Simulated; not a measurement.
# Magnetic state of CrTe2 from several starts

Wanted: the moments of CrTe2 and the energy of each order that was tried.

Method: PBEsol with U = 3.5 eV on Cr d; plane-wave spin-polarised DFT, collinear, PAW, self-consistent single point; PAW set soft_1.

### Step 1. Starting point

It takes space group P-3m1 (No. 164, trigonal). Conventional cell: a = 3.863 Å, b = 3.863 Å, c = 6.200 Å, α = 90.00°, β = 90.00°, γ = 120.00°. Nearest to Cr lie 6 Te at 2.71 Å. Te has 3 Cr at 2.71 Å nearest. Farther neighbours and most contacts between anions are not listed.

### Step 2. Start 1: ferro +

A self-consistent run from these starting moments shows which magnetic state they lead to.

All moments start parallel, the simplest order.

File input.yaml:

```yaml
crystal:
  lattice:
    - [3.8632595901, 0.0, 0.0]
    - [-1.9316297951, 3.3456809465, 0.0]
    - [0.0, 0.0, 6.1995532122]
  atoms:
    - { symbol: Cr, position: [0.0, 0.0, 0.5], spin: 3.0 }
    - { symbol: Te, position: [0.33333333, 0.66666667, 0.25212453] }
    - { symbol: Te, position: [0.66666667, 0.33333333, 0.74787547] }
magnetization:
  spin_polarized: true
kpoints:
  mp_grid: { grid: [8, 8, 6] }
hamiltonian:
  xc: pbesol
  hubbard:
    sites: [{ species: Cr, l: d, u_eff: 3.5 }]
    projectors: ortho-atomic
  pseudopotentials: { kind: paw, paw: { folder: soft_1 }, xc_functional: pbe }
scf:
  occupations: { method: fermi_dirac, width: 0.05 }
checkpoint:
  write: ground.run
  compress: false
  write_wavefunctions: false
  write_every: 100000
```

On the command line:

```bash
$ dft run input.yaml --threads 4 --pin off --max-ram 8192MiB --backend cpu --events-out ev --progress --plain --runs-dir out
```

Numbers of over 12 decimals in the logs are rounded to 6 here.

The log of the run:

```text
Engine: dft, aarch64-unknown-linux-gnu
Pseudopotentials: kind: paw
Pseudopotential: Cr, paw, valence charge 14, recommended cutoff 420 eV (normal), soft_1/Cr.paw
Pseudopotential: Te, paw, valence charge 16, recommended cutoff 420 eV (normal), soft_1/Te.paw
Functional definition: PBEsol
  exchange = pbesol_x
  correlation = pbesol_c
Crystal: 3 atoms, lattice volume = 80.131 Å³
Basis set: ecut = 420 eV, 1557 PW (Γ)
Bands: 30, of which v1, the nominal top of the filled ones, is band 23 counted from 1 (22 counted from 0)
Symmetry: 12 space group operations
Space group: P-3m1 (ITA 164), of the structure as read, at distance tolerance 4.3e-5 Å
Magnetic group: BNS 164.85 (UNI 1315), of the structure as read, at distance tolerance 4.3e-5 Å
k-points: 50 of 384
Non-local potential: Cr, projectors of the file, l = 0: 3, l = 1: 2, l = 2: 3, l = 3: 1
Non-local potential: Te, projectors of the file, l = 0: 2, l = 1: 2, l = 2: 2, l = 3: 1
PAW form: soft (Blöchl's): semilocal exchange-correlation on the pseudo side does not see the compensation charge
PAW frozen core: Cr, regenerated for the run's functional, and the local potential with it (the file was generated under x = pbe(κ = 0.804, μ = 0.219515), c = pbe(β = 0.066725))
PAW frozen core: Te, regenerated for the run's functional, and the local potential with it (the file was generated under x = pbe(κ = 0.804, μ = 0.219515), c = pbe(β = 0.066725))
PAW one-centre angular grid: Cr, 590 points (default); XC on 64 Gauss nodes
PAW one-centre angular grid: Te, 590 points (default); XC on 64 Gauss nodes
Initial density: superposition of atomic densities (chi_scale 0.1, normalization cell)
Starting moments: Σ|m| = 3 μB on 1 of 3 sites
Initial wavefunctions: pseudopotential atomic-orbital guess
Functional: x = pbesol(κ = 0.804, μ = 0.123457), c = pbesol(β = 0.046)
SCF iter   1: F=—  HF=-17150.971591 eV  |F-HF|=—  |Δ(HF+E_count)|=         —  Δρ=6.97e-2 (↑6.97e-2 ↓3.18e-2)  dr2=8.58e0  dr2_m=5.48e-1  M=2.351 μB ∫|m|=3.504 μB  β_m=0.30  ethr=3.10e-3  ⟨swp⟩=7.8  Hψ=14187  notcnv=0
preconditioner: auto → Kerker (q_TF=auto, 2.487 Å⁻¹)  [metal: Δε(μ)=0.005 eV  Ē_g=8.611 eV  σ=0.050 eV  W_gap=0.02  n_scr=22 (ndim 8)  ℏωp=17.6 eV  f_vac=0.011  D(μ)=2.73/eV (n_scr^D=22)]
spin=Collinear: Kerker preconditioning applied to the charge; magnetization (m = ρ↑ − ρ↓) channel mixes plain (no charge-response kernel on spin).
SCF iter   2: F=—  HF=-17150.265258 eV  |F-HF|=—  |Δ(HF+E_count)|=   7.06e-1  Δρ=1.87e-2 (↑1.87e-2 ↓1.86e-2)  dr2=3.80e-1  dr2_m=1.89e-1  M=2.829 μB ∫|m|=4.116 μB  β_m=1.00  ethr=3.10e-3  ⟨swp⟩=3.1  Hψ=6975  notcnv=0  defer=157
SCF iter   3: F=—  HF=-17150.490283 eV  |F-HF|=—  |Δ(HF+E_count)|=   2.25e-1  Δρ=7.48e-3 (↑7.48e-3 ↓7.22e-3)  dr2=2.30e-1  dr2_m=5.43e-3  M=2.755 μB ∫|m|=4.369 μB  β_m=1.00  ethr=8.26e-4  ⟨swp⟩=2.3  Hψ=4517  notcnv=0  defer=154
SCF iter   4: F=—  HF=-17150.541098 eV  |F-HF|=—  |Δ(HF+E_count)|=   5.08e-2  Δρ=4.00e-3 (↑4.00e-3 ↓2.91e-3)  dr2=3.45e-2  dr2_m=8.04e-4  M=2.727 μB ∫|m|=4.440 μB  β_m=0.30  ethr=4.99e-4  ⟨swp⟩=3.1  Hψ=5618  notcnv=0  defer=154
Mixer restart at iter 4: flushing history
spin-set hold released at iteration 4 (site moments contracting): the magnetisation degrees of freedom join the quasi-Newton model from the next iteration; the mixer history was flushed
SCF iter   5: F=—  HF=-17150.586209 eV  |F-HF|=—  |Δ(HF+E_count)|=   4.51e-2  Δρ=2.82e-3 (↑2.82e-3 ↓1.40e-3)  dr2=2.66e-2  dr2_m=2.17e-3  M=2.752 μB ∫|m|=4.480 μB  β_m=0.53  ethr=7.50e-5  ⟨swp⟩=2.1  Hψ=5621  notcnv=0  defer=154
SCF iter   6: F=—  HF=-17150.627958 eV  |F-HF|=—  |Δ(HF+E_count)|=   4.17e-2  Δρ=1.88e-3 (↑1.88e-3 ↓9.32e-4)  dr2=1.46e-2  dr2_m=9.17e-4  M=2.756 μB ∫|m|=4.493 μB  β_m=0.76  ethr=5.77e-5  ⟨swp⟩=1.5  Hψ=3341  notcnv=0  defer=154
SCF iter   7: F=—  HF=-17150.640688 eV  |F-HF|=—  |Δ(HF+E_count)|=   1.27e-2  Δρ=5.66e-4 (↑5.66e-4 ↓3.97e-4)  dr2=1.89e-3  dr2_m=1.64e-5  M=2.756 μB ∫|m|=4.500 μB  β_m=0.88  ethr=3.16e-5  ⟨swp⟩=1.8  Hψ=3548  notcnv=0  defer=154
SCF iter   8: F=—  HF=-17150.640604 eV  |F-HF|=—  |Δ(HF+E_count)|=   8.42e-5  Δρ=1.62e-4 (↑1.62e-4 ↓1.33e-4)  dr2=2.40e-4  dr2_m=2.35e-6  M=2.758 μB ∫|m|=4.498 μB  β_m=0.91  ethr=4.11e-6  ⟨swp⟩=2.0  Hψ=3561  notcnv=0  defer=154
SCF iter   9: F=—  HF=-17150.640624 eV  |F-HF|=—  |Δ(HF+E_count)|=   2.04e-5  Δρ=3.13e-4 (↑3.13e-4 ↓1.26e-4)  dr2=2.48e-4  dr2_m=7.70e-6  M=2.759 μB ∫|m|=4.498 μB  β_m=0.95  ethr=5.21e-7  ⟨swp⟩=2.7  Hψ=4650  notcnv=0  defer=154
[...]
SCF 1 converged in 13 iterations: F = -17150.640606 eV  dr2 = 6.83e-9
  greatest PAW one-centre occupation: 1.000 electrons in one spin orbital (limit 2), on the Cr atom at site 0 (counted from 0), in its partial waves of l = 0
Symmetry: 4 space group operations
k-points: 114 of 384
Initial density: read from a saved state, or passed on in memory by an earlier SCF of this step, an earlier step, the calling program or the single point that the run made first
Starting moments: Σ|m| = 3 μB on 1 of 3 sites; this step starts from the density that it was given
[...]
preconditioner: auto → Kerker (q_TF=auto, 2.487 Å⁻¹)  [metal: Δε(μ)=0.013 eV  Ē_g=8.665 eV  σ=0.050 eV  W_gap=0.07  n_scr=22 (ndim 8)  ℏωp=17.6 eV  f_vac=0.020  D(μ)=1.64/eV (n_scr^D=8)]
spin=Collinear: Kerker preconditioning applied to the charge; magnetization (m = ρ↑ − ρ↓) channel mixes plain (no charge-response kernel on spin).
SCF iter   2: F=—  HF=-17150.642507 eV  |F-HF|=—  |Δ(HF+E_count)|=         —  Δρ=2.01e-3 (↑2.01e-3 ↓8.30e-4)  dr2=8.42e-3  dr2_m=8.19e-4  M=2.762 μB ∫|m|=4.474 μB  ethr=2.17e-6  ⟨swp⟩=1.0  Hψ=32559  notcnv=0
SCF iter   3: F=—  HF=-17150.640644 eV  |F-HF|=—  |Δ(HF+E_count)|=   1.86e-3  Δρ=4.42e-4 (↑4.42e-4 ↓3.62e-4)  dr2=7.02e-4  dr2_m=7.67e-6  M=2.756 μB ∫|m|=4.482 μB  ethr=2.17e-6  ⟨swp⟩=1.0  Hψ=17702  notcnv=0
SCF iter   4: F=—  HF=-17150.640603 eV  |F-HF|=—  |Δ(HF+E_count)|=   4.10e-5  Δρ=9.47e-5 (↑9.47e-5 ↓7.46e-5)  dr2=9.59e-6  dr2_m=4.06e-6  M=2.758 μB ∫|m|=4.493 μB  ethr=1.53e-6  ⟨swp⟩=1.0  Hψ=14668  notcnv=0
SCF iter   5: F=-17150.640606 eV  HF=-17150.640606 eV  |F-HF|=9.20e-9  |Δ(HF+E_count)|=   3.59e-6  Δρ=5.27e-6 (↑4.48e-6 ↓5.27e-6)  dr2=2.96e-8  dr2_m=9.99e-9  M=2.758 μB ∫|m|=4.496 μB  ethr=2.17e-10  ⟨swp⟩=2.7  Hψ=22036  notcnv=0
SCF iter   6: F=-17150.640606 eV  HF=-17150.640606 eV  |F-HF|=9.46e-9  |Δ(HF+E_count)|=  6.18e-11  Δρ=5.29e-6 (↑4.50e-6 ↓5.29e-6)  dr2=3.00e-8  dr2_m=1.00e-8  M=2.758 μB ∫|m|=4.496 μB  ethr=6.43e-11  ⟨swp⟩=1.0  Hψ=25279  notcnv=0
SCF 2 converged in 6 iterations: F = -17150.640606 eV  dr2 = 3.00e-8
SCF iter   1: F=—  HF=-17150.034925 eV  |F-HF|=—  |Δ(HF+E_count)|=         —  Δρ=1.95e-2 (↑1.95e-2 ↓5.65e-4)  dr2=2.99e-1  dr2_m=7.01e-2  M=2.691 μB ∫|m|=4.190 μB  ethr=2.17e-6  ⟨swp⟩=1.1  Hψ=55297  notcnv=0
preconditioner: auto → Kerker (q_TF=auto, 2.487 Å⁻¹)  [metal: Δε(μ)=0.019 eV  Ē_g=8.663 eV  σ=0.050 eV  W_gap=0.09  n_scr=22 (ndim 8)  ℏωp=17.6 eV  f_vac=0.020  D(μ)=1.69/eV (n_scr^D=8)]
spin=Collinear: Kerker preconditioning applied to the charge; magnetization (m = ρ↑ − ρ↓) channel mixes plain (no charge-response kernel on spin).
SCF iter   2: F=—  HF=-17150.642616 eV  |F-HF|=—  |Δ(HF+E_count)|=         —  Δρ=1.95e-3 (↑1.95e-3 ↓8.60e-4)  dr2=8.76e-3  dr2_m=7.74e-4  M=2.762 μB ∫|m|=4.474 μB  ethr=2.17e-6  ⟨swp⟩=1.1  Hψ=32588  notcnv=0
SCF iter   3: F=—  HF=-17150.640615 eV  |F-HF|=—  |Δ(HF+E_count)|=   2.00e-3  Δρ=8.56e-5 (↑8.56e-5 ↓7.01e-5)  dr2=5.07e-5  dr2_m=2.22e-6  M=2.758 μB ∫|m|=4.494 μB  ethr=2.17e-6  ⟨swp⟩=1.0  Hψ=16296  notcnv=0
SCF iter   4: F=-17150.640606 eV  HF=-17150.640606 eV  |F-HF|=3.47e-9  |Δ(HF+E_count)|=   8.69e-6  Δρ=1.36e-6 (↑1.36e-6 ↓1.35e-6)  dr2=4.61e-9  dr2_m=4.33e-10  M=2.758 μB ∫|m|=4.497 μB  ethr=2.17e-10  ⟨swp⟩=2.9  Hψ=19423  notcnv=0
SCF iter   5: F=-17150.640606 eV  HF=-17150.640606 eV  |F-HF|=3.40e-9  |Δ(HF+E_count)|=  9.46e-11  Δρ=1.36e-6 (↑1.36e-6 ↓1.35e-6)  dr2=4.61e-9  dr2_m=4.33e-10  M=2.758 μB ∫|m|=4.497 μB  ethr=1.00e-11  ⟨swp⟩=1.0  Hψ=23782  notcnv=0
SCF 3 converged in 5 iterations: F = -17150.640606 eV  dr2 = 4.61e-9
an SCF from another whole filling of 1 corrected shell (1 electron), with 8 of the crystal's symmetry operations given up (114 k-points in place of 50), reached no lower state that the run goes on to. This is no proof of a minimum. Whole fillings of corrected shells: 2 of 2 tried, 0 with no close
SCF converged after 13 iterations
Magnetization: 2.7581 μB (24.3791 up, 21.6209 down)
Absolute magnetization: 4.5012 μB (∫|ρ↑−ρ↓|, with the PAW one-centre terms)
Spin contamination: 0.6057 ħ² per cell (⟨S²⟩ above its minimum at these occupations)
Per-site moments (μB) at R_I (Å): [(3.333566, 1.117291), (-0.257675, 1.117291), (-0.257675, 1.117291)]
Free energy (F): -17150.640606 eV
Harris-Foulkes:  -17150.640606 eV  (|F-HF|=2.46e-9)
Internal energy: -17150.626619 eV  (E = F + TS)
E sigma→0 (E₀):  -17150.633613 eV
Entropy (-TS):   -0.013987 eV (-4.662 meV/atom)
Fermi energy:    9.418872 eV
--- Per-component energies (eV) ---
  E_band       = -755.770539
  E_kinetic    = 646.452719
  E_local      = -5176.917912  (includes V_loc(G=0)·N_el)
  E_nonlocal   = 187.177298
  E_hartree    = 2505.767962
  E_xc         = -356.323393
  E_vxc        = -348.462620  (∫ρ·V_xc dr)
  E_hubbard    = 1.786499  (on-site DFT+U / exact-exchange correction)
  E_vhub       = -5.185171  (the Hubbard potential's part of the band-sum identity)
  E_paw        = -10383.569336  (= ΣΔE_a)
  E_vpaw       = -1070.370833  (= ΣTr[D̂ρ^β])
  E_aug_tail   = 0.001018  (compensation charges beyond the density's cutoff)
  E_ewald      = -4575.911095
  E_core_change = 0.909622  (= ΣΔE_core)
  E_smearing   = -0.013987  (= −TS)
  E_closure    = 0.000000  (closes the sum)
  Σ components = -17150.640606   (vs F -17150.640606, Δ=0.00e0)
Occupation matrices written to <dir>
```

Elapsed: 73 s, on 4 threads of Arm Neoverse V1, shared host; peak memory 1.4 GiB.

Site moment by atom:

```
atom  site moment (μB)
 Cr1              3.33
 Te2             -0.26
 Te3             -0.26
```

The run ends ferromagnetic, with moments up to 3.33 μB.

### Step 3. Start 2: antiferro q=(0,1/2,1/2) +−

Wavevectors q are in fractions of the reciprocal vectors of the first cell as typed.

Now an order with opposed moments, at the same cutoff and smearing.

The shells start from the occupation matrices of the lowest run so far, in the hope that the orders share one orbital state.

The cell is doubled to 6 atoms to hold this order.

File input.yaml:

```yaml
crystal:
  lattice:
    - [3.8632595901, 0.0, 0.0]
    - [-3.8632595902, 6.691361893, 0.0]
    - [-1.9316297951, 3.3456809465, 6.1995532122]
  atoms:
    - { symbol: Cr, position: [0.0, 0.75, 0.5], spin: 3.0 }
    - { symbol: Cr, position: [0.0, 0.25, 0.5], spin: -3.0 }
    - { symbol: Te, position: [0.33333333, 0.20727107, 0.25212453] }
    - { symbol: Te, position: [0.33333333, 0.70727107, 0.25212453] }
    - { symbol: Te, position: [0.66666667, 0.79272893, 0.74787547] }
    - { symbol: Te, position: [0.66666667, 0.29272893, 0.74787547] }
magnetization:
  spin_polarized: true
kpoints:
  mp_grid: { grid: [10, 5, 10] }
hamiltonian:
  xc: pbesol
  hubbard:
    occupation_matrices:
      a0_more:
        matrix:
          - [0.9763, 0.0, 0.0, 0.0, 0.0]
          - [0.0, 0.7861, 0.0, 0.0, 0.126]
          - [0.0, 0.0, 0.7861, 0.126, 0.0]
          - [0.0, 0.0, 0.126, 0.8933, 0.0]
          - [0.0, 0.126, 0.0, 0.0, 0.8933]
      a0_less:
        matrix:
          - [0.0546, 0.0, 0.0, 0.0, 0.0]
          - [0.0, 0.1863, 0.0, 0.0, -0.0917]
          - [0.0, 0.0, 0.1863, -0.0917, 0.0]
          - [0.0, 0.0, -0.0917, 0.1213, 0.0]
          - [0.0, -0.0917, 0.0, 0.0, 0.1213]
    sites:
      - { site: 0, l: d, u_eff: 3.5, starting_ns: [{ spin: up, occupation_matrix: a0_more }, { spin: down, occupation_matrix: a0_less }] }
      - { site: 1, l: d, u_eff: 3.5, starting_ns: [{ spin: up, occupation_matrix: a0_less }, { spin: down, occupation_matrix: a0_more }] }
    projectors: ortho-atomic
  pseudopotentials: { kind: paw, paw: { folder: soft_1 }, xc_functional: pbe }
scf:
  occupations: { method: fermi_dirac, width: 0.05 }
  lower_state_search: "off"
checkpoint:
  write: ground.run
  compress: false
  write_wavefunctions: false
  write_every: 100000
```

The log of the run:

```text
[...]
Crystal: 6 atoms, lattice volume = 160.261 Å³
Basis set: ecut = 420 eV, 3105 PW (Γ)
Bands: 59, of which v1, the nominal top of the filled ones, is band 46 counted from 1 (45 counted from 0)
Symmetry: 4 space group operations
[...]
k-points: 141 of 500
[...]
Starting moments: Σ|m| = 6 μB on 2 of 6 sites
Starting magnetic order: antiferromagnet; a translation exchanges its spin sublattices: spin-degenerate at every k-point
[...]
SCF iter   1: F=—  HF=-34302.249490 eV  |F-HF|=—  |Δ(HF+E_count)|=         —  Δρ=5.06e-2 (↑5.06e-2 ↓5.06e-2)  dr2=1.48e1  dr2_m=9.22e-1  M=0.000 μB ∫|m|=6.597 μB  β_m=1.00  ethr=3.10e-3  ⟨swp⟩=6.1  Hψ=31763  notcnv=0  defer=249
[...]
SCF iter  13: F=-34301.114833 eV  HF=-34301.114833 eV  |F-HF|=1.38e-10  |Δ(HF+E_count)|=   6.75e-8  Δρ=7.84e-7 (↑7.84e-7 ↓7.84e-7)  dr2=7.03e-9  dr2_m=9.88e-11  M=0.000 μB ∫|m|=8.118 μB  ethr=1.09e-10  ⟨swp⟩=2.2  Hψ=15312  notcnv=0
SCF 1 converged in 13 iterations: F = -34301.114833 eV  dr2 = 7.03e-9
[...]
SCF converged after 13 iterations
Magnetization: 0.0000 μB (46.0000 up, 46.0000 down)
Absolute magnetization: 8.1147 μB (∫|ρ↑−ρ↓|, with the PAW one-centre terms)
[...]
Per-site moments (μB) at R_I (Å): [(3.300285, 1.117291), (-3.300285, 1.117291), (0.056717, 1.117291), (-0.056717, 1.117291), (-0.056717, 1.117291), (0.056717, 1.117291)]
Free energy (F): -34301.114833 eV
[...]
Internal energy: -34301.092308 eV  (E = F + TS)
E sigma→0 (E₀):  -34301.103570 eV
Entropy (-TS):   -0.022525 eV (-3.754 meV/atom)
Fermi energy:    9.479711 eV
[...]
--- Specified on-site occupations, and those of the state reported ---
  electrons in the specified blocks: 10.0098 specified, 9.9860 found
  site 1 (l=d) ↓: largest change of an orbital's occupation 0.0335; electrons 4.3351 specified, 4.3133 found; spectral distance 0.0334
  site 0 (l=d) ↑: largest change of an orbital's occupation 0.0335; electrons 4.3351 specified, 4.3133 found; spectral distance 0.0334
[...]
Occupation matrices written to <dir>
```

Elapsed: 24 s, on 4 threads; peak memory 2 GiB.

Site moment by atom:

```
atom  site moment (μB)
 Cr1              3.30
 Cr2             -3.30
 Te3              0.06
 Te4             -0.06
 Te5             -0.06
 Te6              0.06
```

The run ends antiferromagnetic, with moments up to 3.30 μB, 27.7 meV an atom above the first run in free energy.

### Step 4. Run 3 (antiferro q=(0,0,1/2) +−)

The density is converged from the given moments; the state reached depends on that start.

The shells start from the occupation matrices of the lowest run so far, in the hope that the orders share one orbital state.

This order needs a doubled cell of 6 atoms.

This run holds the same structure in another cell (b 7.727 → 3.863 Å, c 7.305 → 12.399 Å, α 58.1 → 90.0°, β 105.3 → 90.0°).

input.yaml, the sections that differ from step 3:

```yaml
crystal:
  lattice:
    - [3.8632595901, 0.0, 0.0]
    - [-1.9316297951, 3.3456809465, 0.0]
    - [0.0, 0.0, 12.3991064244]
  atoms:
    - { symbol: Cr, position: [0.0, 0.0, 0.25], spin: 3.0 }
    - { symbol: Cr, position: [0.0, 0.0, 0.75], spin: -3.0 }
    - { symbol: Te, position: [0.33333333, 0.66666667, 0.126062265] }
    - { symbol: Te, position: [0.33333333, 0.66666667, 0.626062265] }
    - { symbol: Te, position: [0.66666667, 0.33333333, 0.373937735] }
    - { symbol: Te, position: [0.66666667, 0.33333333, 0.873937735] }
kpoints:
  mp_grid: { grid: [8, 8, 3] }
# magnetization, hamiltonian, scf, checkpoint: as in step 3
```

The log of the run:

```text
[...]
Crystal: 6 atoms, lattice volume = 160.261 Å³
Basis set: ecut = 420 eV, 3125 PW (Γ)
Bands: 59, of which v1, the nominal top of the filled ones, is band 46 counted from 1 (45 counted from 0)
Symmetry: 12 space group operations
[...]
k-points: 25 of 192
[...]
Starting moments: Σ|m| = 6 μB on 2 of 6 sites
[...]
Free energy (F): -34301.361674 eV
[...]
Internal energy: -34301.343315 eV  (E = F + TS)
E sigma→0 (E₀):  -34301.352495 eV
Entropy (-TS):   -0.018359 eV (-3.060 meV/atom)
Fermi energy:    9.455069 eV
[...]
--- Specified on-site occupations, and those of the state reported ---
  electrons in the specified blocks: 10.0098 specified, 9.9971 found
[...]
Occupation matrices written to <dir>
[key lines of the parts left out:]
SCF converged after 13 iterations
Magnetization: 0.0000 μB (46.0000 up, 46.0000 down)
```

The job ended after 5.3 s (4 threads; peak memory 0.75 GiB).

Site moment by atom:

```
atom  site moment (μB)
 Cr1              3.39
 Cr2             -3.39
 Te3             -0.25
 Te4              0.25
 Te5             -0.25
 Te6              0.25
```

The run ends antiferromagnetic, with moments up to 3.39 μB, 13.4 meV an atom below the first run in free energy.

### Step 5. Run 4 (antiferro q=(0,1/2,0) +−)

The shells start from the occupation matrices of the lowest run so far, in the hope that the orders share one orbital state.

This order needs a doubled cell of 6 atoms.

This run holds the same structure in another cell (b 3.863 → 7.727 Å, c 12.399 → 6.200 Å).

File input.yaml:

```yaml
crystal:
  lattice:
    - [3.8632595901, 0.0, 0.0]
    - [-3.8632595902, 6.691361893, 0.0]
    - [0.0, 0.0, 6.1995532122]
  atoms:
    - { symbol: Cr, position: [0.0, 0.0, 0.5], spin: 3.0 }
    - { symbol: Cr, position: [0.0, 0.5, 0.5], spin: -3.0 }
    - { symbol: Te, position: [0.33333333, 0.333333335, 0.25212453] }
    - { symbol: Te, position: [0.33333333, 0.833333335, 0.25212453] }
    - { symbol: Te, position: [0.66666667, 0.166666665, 0.74787547] }
    - { symbol: Te, position: [0.66666667, 0.666666665, 0.74787547] }
magnetization:
  spin_polarized: true
kpoints:
  mp_grid: { grid: [8, 4, 6] }
hamiltonian:
  xc: pbesol
  hubbard:
    occupation_matrices:
      a0_more:
        matrix:
          - [0.9761, 0.0, 0.0, 0.0, 0.0]
          - [0.0, 0.7968, 0.0, 0.0, 0.1183]
          - [0.0, 0.0, 0.7968, 0.1183, 0.0]
          - [0.0, 0.0, 0.1183, 0.8975, 0.0]
          - [0.0, 0.1183, 0.0, 0.0, 0.8975]
      a0_less:
        matrix:
          - [0.0509, 0.0, 0.0, 0.0, 0.0]
          - [0.0, 0.178, 0.0, 0.0, -0.0847]
          - [0.0, 0.0, 0.178, -0.0847, 0.0]
          - [0.0, 0.0, -0.0847, 0.1135, 0.0]
          - [0.0, -0.0847, 0.0, 0.0, 0.1135]
    sites:
      - { site: 0, l: d, u_eff: 3.5, starting_ns: [{ spin: up, occupation_matrix: a0_more }, { spin: down, occupation_matrix: a0_less }] }
      - { site: 1, l: d, u_eff: 3.5, starting_ns: [{ spin: up, occupation_matrix: a0_less }, { spin: down, occupation_matrix: a0_more }] }
    projectors: ortho-atomic
  pseudopotentials: { kind: paw, paw: { folder: soft_1 }, xc_functional: pbe }
scf:
  occupations: { method: fermi_dirac, width: 0.05 }
  lower_state_search: "off"
checkpoint:
  write: ground.run
  compress: false
  write_wavefunctions: false
  write_every: 100000
```

The log of the run:

```text
[...]
Crystal: 6 atoms, lattice volume = 160.261 Å³
Basis set: ecut = 420 eV, 3123 PW (Γ)
Bands: 59, of which v1, the nominal top of the filled ones, is band 46 counted from 1 (45 counted from 0)
Symmetry: 4 space group operations
[...]
k-points: 66 of 192
[...]
Starting moments: Σ|m| = 6 μB on 2 of 6 sites
[...]
Free energy (F): -34301.126632 eV
[...]
Internal energy: -34301.099744 eV  (E = F + TS)
E sigma→0 (E₀):  -34301.113188 eV
Entropy (-TS):   -0.026887 eV (-4.481 meV/atom)
Fermi energy:    9.472211 eV
[...]
--- Specified on-site occupations, and those of the state reported ---
  electrons in the specified blocks: 9.9972 specified, 9.9838 found
[...]
Occupation matrices written to <dir>
[key lines of the parts left out:]
SCF converged after 13 iterations
Magnetization: 0.0000 μB (46.0000 up, 46.0000 down)
```

Elapsed: 14 s, on 4 threads; peak memory 1.2 GiB; 54 s of CPU time.

The run ends antiferromagnetic, with moments up to 3.32 μB, 25.8 meV an atom above the first run in free energy.

(Continued in part 2 of 2.)

[Logs and program files are shortened in this print: banners, set-up blocks, solver, clock and traceback lines can be left out without a mark of their own.]

[Logs are printed without paths, hosts, clocks, repeated set-up lines and the standing remarks that a program may print on its own settings, such as how far it seeks lower states.]

[Hosts, paths, dates, database ids (printed as entryN), source tags and the programs' standing remarks are cut or masked in the printed files.]

[Where a cell is said to come from a database of computed structures, the database is the Materials Project.]
